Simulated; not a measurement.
# The substitutional impurity Te_C in SiC (P6_3mc) at charge +1, part 2 of 3

One charge state (+1) of a substitutional impurity in SiC (P6_3mc), run in a cell of 108 host atoms with 1 C taken out and 1 Te put in.

Plane-wave PAW DFT, r2SCAN and PBEsol; relaxation and single points of a defect supercell at fixed charge in a uniform background.

So far: Starting point; Relaxing the atoms, r2SCAN.

## 2. Relaxing the atoms, r2SCAN (continued)

Level of this step: plane-wave PAW DFT, r2SCAN; relaxation of all atoms of a defect supercell at fixed charge in a uniform background; PAW set soft_1.

Relaxation path:

```csv
step,energy less that of the first step (eV),largest force component (eV/Å)
1,0.0000,31.5820
2,-13.3031,12.5149
3,-20.6443,2.8625
4,-21.5548,0.8897
5,-21.5792,0.5253
6,-21.6507,0.1196
7,-21.6530,0.0650
8,-21.6534,0.0438
9,-21.6552,0.1504
10,-21.6607,0.2615
11,-21.6706,0.3318
12,-21.2401,1.6859
13,-21.6835,0.1497
14,-21.6877,0.0664
15,-21.6883,0.0068
16,-21.6883,0.0068
```

Relaxation step 12 was tried and not accepted.

The atoms that moved most (Å, from the sites as typed, ahead of the random displacement, the mean shift of all atoms taken out):

```csv
atom,dx,dy,dz,length
Si98,0.469,0.285,-0.223,0.593
Si101,-0.009,0.002,0.433,0.433
Si50,-0.024,-0.389,-0.158,0.420
Si62,-0.334,0.184,-0.156,0.412
C106,0.011,0.014,-0.103,0.104
C107,0.034,0.026,0.089,0.098
C71,-0.044,0.023,0.081,0.095
C59,-0.009,-0.044,0.081,0.092
```

The largest force component ends at 0.0068 eV/Å, within the tolerance of 0.02 eV/Å. The energy fell by 21.69 eV, counted from the randomly displaced start.

Neighbours of Te104 at the end:

```csv
atom,distance (Å)
Si62,2.329
Si50,2.339
Si101,2.349
Si98,2.391
C32,3.051
C8,3.060
C106,3.109
C92,3.117
C80,3.135
C107,3.154
C58,3.173
C70,3.175
```

## 3. Levels and charges at this geometry

The relaxed structure is kept and the sampling changed to a 2×2×2 shifted mesh. This run also reports how far each state near the gap is spread, and the spin density at the nuclei.

The sampling is now a 2×2×2 shifted mesh.

qp1_M1.point/input.yaml

```yaml
crystal:
  checkpoint: "../qp1_M1.relax.run"
  host: checkpoint
total_charge: 1
basis:
  ecutwfc: 500
  xc_grid: 2
hamiltonian:
  xc: r2scan
  pseudopotentials: { kind: paw, paw: { folder: soft_1 } }
kpoints:
  mp_grid: { grid: [2, 2, 2], shift: [0.5, 0.5, 0.5] }
magnetization:
  spin_polarized: true
  initial_magnetization: 1
  spin_locking: { lock_magnetization: hard }
scf:
  occupations: { method: fermi_dirac, width: 0.01 }
  max_iter: 80
output:
  forces: true
  eigenvalues: true
  charged_corrections:
    epsilon: [7.09, 7.09, 7.35]
    static_epsilon: [10.43, 10.43, 10.95]
    defect_position: [0.666667, 0.666667, 0.374367]
  eigenstates: { localisation: true }
  populations: true
  efg: {}
  band_densities: [{ bands: [v1, v1] }, { bands: [c1, c1] }]
  write_density: true
  write_potential: true
  volumetric_format: npy
checkpoint:
  read: "../qp1_M1.relax.run"
  write: "../qp1_M1.point.run"
  compress: false
  write_wavefunctions: false
  write_every: 100000
```

Run with:

```sh
> dft run input.yaml --threads 4 --pin off --max-ram 15073MiB --backend cpu --events-out ev --progress --plain --runs-dir out
```

Numbers of over 12 decimals in the logs are rounded to 6 here.

The program printed:

```text
[...]
crystal.checkpoint: the structure is that of <dir>, a `relax` run, at its step 16: its result, under r2scan at a charge of 1 e; 108 atoms read, 0 with a starting moment; crystal.structure_sha256 for this input is
Te: output.efg is read without spin–orbit coupling, which moves field gradients at and beside such atoms by some per cent and up to a factor of two; PAW files take it under magnetization.noncollinear and magnetization.spin_orbit
[...]
Crystal: 108 atoms, lattice volume = 1116.095 Å³
Basis set: ecut = 500 eV, 28399 PW (Γ), exchange–correlation on 144×144×240 points (8 copies of the dense FFT grid, shifted against one another)
Bands: 330, of which v1, the nominal top of the filled ones, is band 222 counted from 1 (221 counted from 0)
Symmetry: 1 space group operations
[...]
k-points: 4 of 8 (time reversal used)
[...]
Stability of the state it starts from, as read at its close in the collinear treatment: not read, because the mixer in use, unlike msr1, does not test its closes by its own steps (another_mixer); its run was given moments
Starting moments: Σ|m| = 1 μB on 108 of 108 sites; this step starts from the density that it was given
[...]
SCF iter  11: F=-54878.249017 eV  HF=-54878.249017 eV  |F-HF|=3.09e-9  |Δ(HF+E_count)|=   4.64e-9  Δρ=5.21e-7 (↑5.21e-7 ↓5.12e-7)  dr2=8.34e-9  dr2_τ=3.31e-11  dr2_m=7.61e-11  M=1.000 μB ∫|m|=1.116 μB  ethr=4.02e-12  ⟨swp⟩=7.5  Hψ=12768  notcnv=0
SCF 1 converged in 11 iterations: F = -54878.249017 eV  dr2 = 8.34e-9
[...]
this state was not tested for a lower state beside it, because the mixer in use, unlike msr1, does not test its closes by its own steps (another_mixer; see scf.mixing.algorithm and scf.lower_state_search)
SCF converged after 11 iterations
Magnetization: 1.0000 μB (222.0000 up, 221.0000 down)
Absolute magnetization: 1.1196 μB (∫|ρ↑−ρ↓|, with the PAW one-centre terms)
[...]
Per-site moments (μB) at R_I (Å): [(0.000121902, 0.774635), (0.00847314, 0.770381), (6.001622277904605e-5, 0.774678), [... 105 left out ...]
Free energy (F): -54878.249017 eV
[...]
Internal energy: -54878.249017 eV  (E = F + TS)
E sigma→0 (E₀):  -54878.249017 eV
Fermi energy:    11.865094 (↑ 11.929027, ↓ 10.945553) eV
[...]
--- Forces (eV/Å), atoms counted from 1 ---
  atom   1  Si     0.04678489    -0.02870648     0.03260409
  atom   2  Si    -0.21119269    -0.05019701     0.10370040
  [... 5 atoms left out ...]
  atom   8  C      0.14940409     0.00252057    -0.07095744
  [... 23 atoms left out ...]
  atom  32  C      0.03995663    -0.08365370    -0.08176964
  [... 17 atoms left out ...]
  atom  50  Si     0.00133552     0.28604882     0.11409448
  [... 5 atoms left out ...]
  atom  56  C      0.20990293    -0.09603146    -0.13069750
  [... 5 atoms left out ...]
  atom  62  Si    -0.02516927     0.02968731     0.06424786
  [... 17 atoms left out ...]
  atom  80  C      0.00614043    -0.08710737    -0.05268055
  [... 11 atoms left out ...]
  atom  92  C      0.06567336    -0.05692922    -0.06247306
  [... 5 atoms left out ...]
  atom  98  Si     0.01792302    -0.00349766    -0.00797580
  [... 2 atoms left out ...]
  atom 101  Si     0.05769145    -0.04312816     0.00220192
  [... 2 atoms left out ...]
  atom 104  Te    -0.04219303    -0.14511458    -0.03734348
  [... 4 atoms left out ...]
  max |Σ_I F_I| component: 2.49e-2 eV/Å
--- PAW observables at the nuclei: V_zz in 10²¹ V/m², potentials from the cell's mean, atoms counted from 1 ---
  [... 14 lines on atoms farther from the defect left out ...]
  atom   8  C  V_zz =    -1.066634   η = 0.6929   by run symmetry: allowed
            electrostatic potential = -418.901905 V   contact ρ = 865.625253 e/Å³   contact ρ_s (e/Å³): all electrons +0.234516, valence +0.246199
  [... 46 lines on atoms farther from the defect left out ...]
  atom  32  C  V_zz =    -0.988217   η = 0.6890   by run symmetry: allowed
[...]
atom  50  Si V_zz =    +5.799030   η = 0.0982   by run symmetry: allowed
[...]
atom  56  C  V_zz =    -0.971014   η = 0.7845   by run symmetry: allowed
[...]
atom  62  Si V_zz =    +5.501159   η = 0.0935   by run symmetry: allowed
[...]
atom  80  C  V_zz =    -0.937644   η = 0.8532   by run symmetry: allowed
[...]
atom  92  C  V_zz =    -0.992171   η = 0.8189   by run symmetry: allowed
[...]
atom  98  Si V_zz =    +3.435928   η = 0.2107   by run symmetry: allowed
[...]
atom 101  Si V_zz =    +6.061332   η = 0.0209   by run symmetry: allowed
[...]
atom 104  Te V_zz =   -10.467856   η = 0.7863   by run symmetry: allowed
[...]
F Makov-Payne    = n/a  (the rows are of the electrons' constant alone; dft place-levels tells what screens the charge)
[...]
--- Band table (eV; the first three rows and the last of 8) ---
[...]
[... further k-points left out ...]
--- Löwdin populations: 108 sites ---
  site symbol       q [e]    m [muB]
     0     Si      2.9231     0.0003
     1     Si      2.9573     0.0411
  [... 5 atoms left out ...]
     7      C      4.9908     0.0365
  [... 23 atoms left out ...]
    31      C      4.9911     0.0378
  [... 17 atoms left out ...]
    49     Si      3.1170     0.0136
  [... 5 atoms left out ...]
    55      C      4.9856     0.0177
  [... 5 atoms left out ...]
    61     Si      3.1228     0.0112
  [... 17 atoms left out ...]
    79      C      4.9804     0.0011
  [... 11 atoms left out ...]
    91      C      4.9805     0.0013
  [... 5 atoms left out ...]
    97     Si      3.1799     0.2305
  [... 2 atoms left out ...]
   100     Si      3.1235     0.0014
  [... 2 atoms left out ...]
   103     Te     15.4148     0.0424
  [... 4 atoms left out ...]
  spilling = 0.010378 (of n_electrons = 443.000000)
--- Band densities, each state counted as filled ---
  window                                       electrons  max residual (eV)  cut levels
  bands: [v1, v1]                    1.000000 + 1.000000             2.8e-4           0
  bands: [c1, c1]                    1.000000 + 1.000000             2.1e-4           0
```

Elapsed: 9.3 min, on 4 threads of Arm Neoverse V1, shared host; peak memory 9.2 GiB; 35 min of CPU time.

Under r2SCAN at a 2×2×2 shifted mesh the largest force component on this structure is 0.29 eV/Å, so it isn't at rest in these settings.

States next to the filling edge at the first k-point, on the run's own zero (eigenstates.tsv). The participation number counts the atoms that a state is spread over, of 108; bands count from 0.

```csv
spin,band,energy (eV),occupation,participation,largest share on,share
down,215,8.989,1.00,73.7,Te104,0.03
down,216,9.149,1.00,65.5,C19,0.04
down,217,9.230,1.00,70.1,C43,0.04
down,218,9.279,1.00,64.9,C103,0.04
down,219,9.391,1.00,44.1,Te104,0.08
down,220,9.482,1.00,73.0,Te104,0.04
down,221,12.245,0.00,63.0,Si98,0.05
down,222,12.464,0.00,97.5,Si101,0.02
down,223,12.540,0.00,61.4,Si101,0.07
down,224,12.769,0.00,94.6,Si62,0.02
down,225,12.905,0.00,84.9,Si50,0.03
up,216,9.140,1.00,65.4,C19,0.04
up,217,9.220,1.00,69.9,C43,0.04
up,218,9.270,1.00,65.3,C103,0.04
up,219,9.373,1.00,48.6,Te104,0.07
up,220,9.469,1.00,75.3,Te104,0.03
up,221,11.636,1.00,20.7,Si98,0.17
up,222,12.403,0.00,88.1,Si62,0.03
up,223,12.504,0.00,71.4,Si101,0.05
up,224,12.696,0.00,85.6,Si50,0.03
up,225,12.794,0.00,84.8,Si50,0.04
up,226,13.172,0.00,88.5,Si98,0.03
```

Under r2SCAN at the first k-point of a 2×2×2 shifted mesh, the highest filled state is spin up, spread over 21 of 108 atoms, and the lowest empty one, 0.61 eV above it, is spin down, spread over 63 of 108 atoms.

Löwdin populations of the atoms near the centre, and their excess over far atoms of the same element, which can also hold differences between inequivalent host sites (the log counts sites from 0):

```csv
atom,distance from the centre (Å),electrons,excess
Te104,0.08,15.415,-
Si62,2.30,3.123,0.191
Si50,2.30,3.117,0.185
Si101,2.33,3.124,0.191
Si98,2.47,3.180,0.248
C92,3.11,4.981,0.003
C32,3.12,4.991,0.014
C8,3.13,4.991,0.013
```

The largest moments in the atoms' spheres: Si98 0.05, C32 0.02, C8 0.02, C106 0.02, C44 0.01, Te104 0.01 μB.

Contact couplings A = (2/3) μ0 ge μB gN μN ρs / (2S h), for each element's most abundant magnetic isotope:

```csv
atom,isotope,distance from the centre (Å),contact spin density (e/Å³),A (MHz)
Te104,125Te,0.08,2.47,-520.2
Si98,29Si,2.47,0.708,-93.3
C106,13C,3.17,0.297,49.5
C32,13C,3.12,0.263,43.8
C8,13C,3.13,0.235,39.1
C36,13C,6.19,0.158,26.3
C94,13C,4.35,0.142,23.7
C82,13C,4.36,0.137,22.9
C10,13C,5.34,0.130,21.7
C34,13C,5.34,0.115,19.1
```

Spin density in the ac plane at fractional y = 0.667, through the centre, with atoms of Si and C and Te within 0.45 Å of it.

Values in units of 1e-2 e/Å³, 13 rows by 16 columns, each cell a mean:
```
0.0 0.0 0.0 0.0 0.0 0.0 0.0 0.0 0.0 0.0 0.0 0.0 0.0 0.0 0.0 0.0
0.0 0.0 0.0 0.0 0.0 0.1 0.0 0.0 0.0 0.0 0.0 0.0 0.0 0.0 0.0 0.0
0.0 0.0 0.0 0.0 0.0 0.0 0.0 0.0 0.0 0.0 0.0 0.0 0.0 0.0 0.0 0.0
0.0 0.0 0.0 0.0 0.0 0.0 0.0 0.0 0.0 0.0 0.0 0.0 0.0 0.0 0.0 0.0
0.0 0.0 0.0 0.0 0.0 0.0 0.0 0.0 0.0 0.0 0.0 0.0 0.0 0.0 0.0 0.0
0.0 0.0 0.0 0.0 0.0 0.0 0.0 0.0 0.0 0.0 0.0 0.0 0.0 0.0 0.0 0.0
0.0 0.0 0.0 0.0 0.0 0.0 0.0 0.0 0.0 0.2 0.2 0.0 0.0 0.0 0.0 0.0
0.2 0.0 0.0 0.0 0.1 0.1 0.1 0.1 0.2 0.2 0.1 0.0 0.2 0.0 0.0 0.1
1.6 0.6 0.3 0.1 0.7 0.6 0.0 0.0 0.0 0.0 0.3 0.7 0.3 0.0 0.5 1.4
0.0 0.1 0.3 0.1 0.0 0.0 0.0 0.1 0.1 0.0 0.2 0.2 0.0 0.3 0.3 0.0
0.1 0.2 0.0 0.4 0.6 0.3 0.0 0.0 0.1 0.1 0.3 0.7 0.7 0.1 0.1 0.1
0.1 0.0 0.0 0.3 0.4 0.2 0.1 0.0 0.0 0.1 0.3 0.5 0.5 0.1 0.0 0.0
0.0 0.0 0.0 0.0 0.0 0.0 0.0 0.0 0.0 0.0 0.0 0.0 0.0 0.0 0.0 0.0
```
Columns run along a (9.2 Å), rows up along c (15.1 Å). Atoms in or near the plane, at fractional coordinates: Si at (0.00, 0.50), Si at (0.00, 0.00), C at (0.00, 0.87), C at (0.00, 0.38), Si at (0.33, 0.50), Si at (0.33, 0.00), C at (0.33, 0.87), C at (0.33, 0.37), Si at (0.67, 0.53), Si at (0.67, 0.00), C at (0.67, 0.87), Te at (0.68, 0.37).

Valence density in the ac plane at fractional y = 0.667, through the centre, with atoms of Si and C and Te within 0.45 Å of it. It is the smooth field of the valence electrons, not physical close to the nuclei.

Ten steps, logarithmic in the rise over the least value, from '0' (0 e/Å³) to '9' (12 e/Å³), each cell a mean:
```
22211122222211122222211222
44210123443200124443100134
55421235555321245554311345
55432234554322345554322345
22221122222211222222211222
00112210000122100000122100
00233321001233310001333210
01234321001234320001344310
00122210000122210001222110
00112110000112211111222110
12233322122233332123333222
12333332112332332112322321
22211122222211123332111122
44210123443100134553210134
55421245554211248997321245
55432245554322347986322245
22221122222211223433211122
00112110000111100000111100
00233321001233210001233210
01234321001344320002344310
00122210000122210001222210
00112110000112110001121110
12223322122233222122233222
12333332112333332123333331
```
Columns run along a (9.2 Å), rows up along c (15.1 Å). Atoms in or near the plane, at fractional coordinates: Si at (0.00, 0.50), Si at (0.00, 0.00), C at (0.00, 0.87), C at (0.00, 0.38), Si at (0.33, 0.50), Si at (0.33, 0.00), C at (0.33, 0.87), C at (0.33, 0.37), Si at (0.67, 0.53), Si at (0.67, 0.00), C at (0.67, 0.87), Te at (0.68, 0.37).

Electrostatic potential energy in the ac plane at fractional y = 0.667, through the centre, with atoms of Si and C and Te within 0.45 Å of it. With pseudopotentials it is smooth inside the atoms' cores, unlike the true potential.

Values in eV, 13 rows by 16 columns, each cell a mean:
```
-10   1  11  10  -5 -11  -5  10  11   1 -10  -9   6  12   7  -9
-23   2   7   8  -6 -24  -7   7   7   2 -22 -17   7   6   7 -16
  9   9   4   6  10   8  10   6   5  10   9  10   8   4   8  10
 13  11   7   8  12  13  12   8   7  11  13  13  10   6   9  13
 11   9   3   5  10  12  10   5   4   9  10  10   7   4   7  11
 -1   8  10  10   4  -2   5  10   9  -1 -11 -10   5  10   9   1
-16  -8   9   7 -17 -14 -16   7  10  -3 -12 -12   4  11   2 -20
-13   5  12  11  -2 -13   2  11  10  -4  -7  -8  -2  11  10  -6
-10   3   3   5  -3 -11   1   7   7  -7  -6  -7  -5   8   8  -4
 13  11   9  10  12  13  12  10  10  11  11  11  11  11  11  12
 12   9   2   4  11  12  10   4   3   9  12  12   7   2   7  12
 11  10   8   9  11  11  10   9   9  10  11  11  10   8  10  11
-11  -2   9   8  -9 -11  -9   8   9  -2 -12 -12   4  10   5 -12
```
Columns run along a (9.2 Å; values clipped at the 3rd and 97th percentile), rows up along c (15.1 Å). Atoms in or near the plane, at fractional coordinates: Si at (0.00, 0.50), Si at (0.00, 0.00), C at (0.00, 0.87), C at (0.00, 0.38), Si at (0.33, 0.50), Si at (0.33, 0.00), C at (0.33, 0.87), C at (0.33, 0.37), Si at (0.67, 0.53), Si at (0.67, 0.00), C at (0.67, 0.87), Te at (0.68, 0.37).

## 4. Single point, PBEsol

PBEsol on the same structure is run to see how far the result rests on the functional, though not on the errors that semilocal functionals share.

qp1_M1.pbesol/input.yaml

```yaml
crystal:
  checkpoint: "../qp1_M1.relax.run"
  host: checkpoint
total_charge: 1
basis:
  ecutwfc: 420
  xc_grid: 2
hamiltonian:
  xc: pbesol
  pseudopotentials: { kind: paw, paw: { folder: soft_1 }, xc_functional: pbe }
kpoints:
  mp_grid: { grid: [2, 2, 2], shift: [0.5, 0.5, 0.5] }
magnetization:
  spin_polarized: true
  initial_magnetization: 1
  spin_locking: { lock_magnetization: hard }
scf:
  occupations: { method: fermi_dirac, width: 0.01 }
  max_iter: 80
output:
  forces: true
  eigenvalues: true
  charged_corrections:
    epsilon: [7.09, 7.09, 7.35]
    static_epsilon: [10.43, 10.43, 10.95]
    defect_position: [0.666667, 0.666667, 0.374367]
checkpoint:
  write: "../qp1_M1.pbesol.run"
  compress: false
  write_wavefunctions: false
  write_every: 100000
```

The program printed:

```text
[...]
Crystal: 108 atoms, lattice volume = 1116.095 Å³
Basis set: ecut = 420 eV, 21747 PW (Γ), exchange–correlation on 128×128×216 points (8 copies of the dense FFT grid, shifted against one another)
Bands: 330, of which v1, the nominal top of the filled ones, is band 222 counted from 1 (221 counted from 0)
Symmetry: 1 space group operations
[...]
k-points: 4 of 8 (time reversal used)
[...]
Starting moments: Σ|m| = 1 μB on 108 of 108 sites
[...]
SCF iter   1: F=—  HF=-53665.194427 eV  |F-HF|=—  |Δ(HF+E_count)|=         —  Δρ=7.37e-2 (↑7.34e-2 ↓7.37e-2)  dr2=3.00e2  dr2_m=4.43e-2  M=1.000 μB ∫|m|=1.003 μB  β_m=0.30  ethr=3.10e-3  ⟨swp⟩=6.0  Hψ=12092  notcnv=0  defer=624
[...]
[... 5 atoms left out ...]
  atom   8  C      0.23074744    -0.06482197    -0.12023519
  [... 23 atoms left out ...]
  atom  32  C      0.01211531     0.01720017    -0.13145805
  [... 17 atoms left out ...]
  atom  50  Si     0.00324895    -0.05325873    -0.04838079
  [... 5 atoms left out ...]
  atom  56  C      0.11840849    -0.07210696    -0.04441405
  [... 5 atoms left out ...]
  atom  62  Si    -0.28092930     0.18936110    -0.08585239
  [... 17 atoms left out ...]
  atom  80  C      0.12180645    -0.06883407     0.05587106
  [... 11 atoms left out ...]
  atom  92  C      0.13898767     0.04468665     0.05003822
  [... 5 atoms left out ...]
  atom  98  Si    -0.28546822    -0.17768489     0.05740488
  [... 2 atoms left out ...]
  atom 101  Si     0.04822184    -0.04795317     0.26608390
  [... 2 atoms left out ...]
  atom 104  Te     0.09674922    -0.07876761    -0.07401945
  [... 4 atoms left out ...]
  max |Σ_I F_I| component: 1.90e-5 eV/Å
[...]
--- Band table (eV; the first three rows and the last of 8) ---
[...]
[... further k-points left out ...]
[key lines of the parts left out:]
SCF converged after 10 iterations
Magnetization: 1.0000 μB (222.0000 up, 221.0000 down)
Free energy (F): -53569.300354 eV
Fermi energy:    11.562980 (↑ 11.656790, ↓ 10.716762) eV
```

It took 5 min on 4 threads; peak memory 7 GiB; 19 min of CPU time.

Under PBEsol at a 2×2×2 shifted mesh the largest force component on this structure is 0.36 eV/Å, so it isn't at rest in these settings. Filled and empty levels lie 0.09 eV apart.

The atoms' spheres hold 0.27 of the 1 μB, none over 0.04 μB.

(Part 2 of 3 ends here.)

[Logs are printed without paths, hosts, clocks, repeated set-up lines and the standing remarks that a program may print on its own settings, such as how far it seeks lower states.]

[Hosts, paths, dates, database ids (printed as entryN), source tags and the programs' standing remarks are cut or masked in the printed files.]

[A defect's name tells the site on which it was built; relaxed atoms can leave that site.]

[For some hosts the program warned that the k-mesh of the response run may be too coarse for force constants and the static dielectric constant; such warnings are not shown here.]
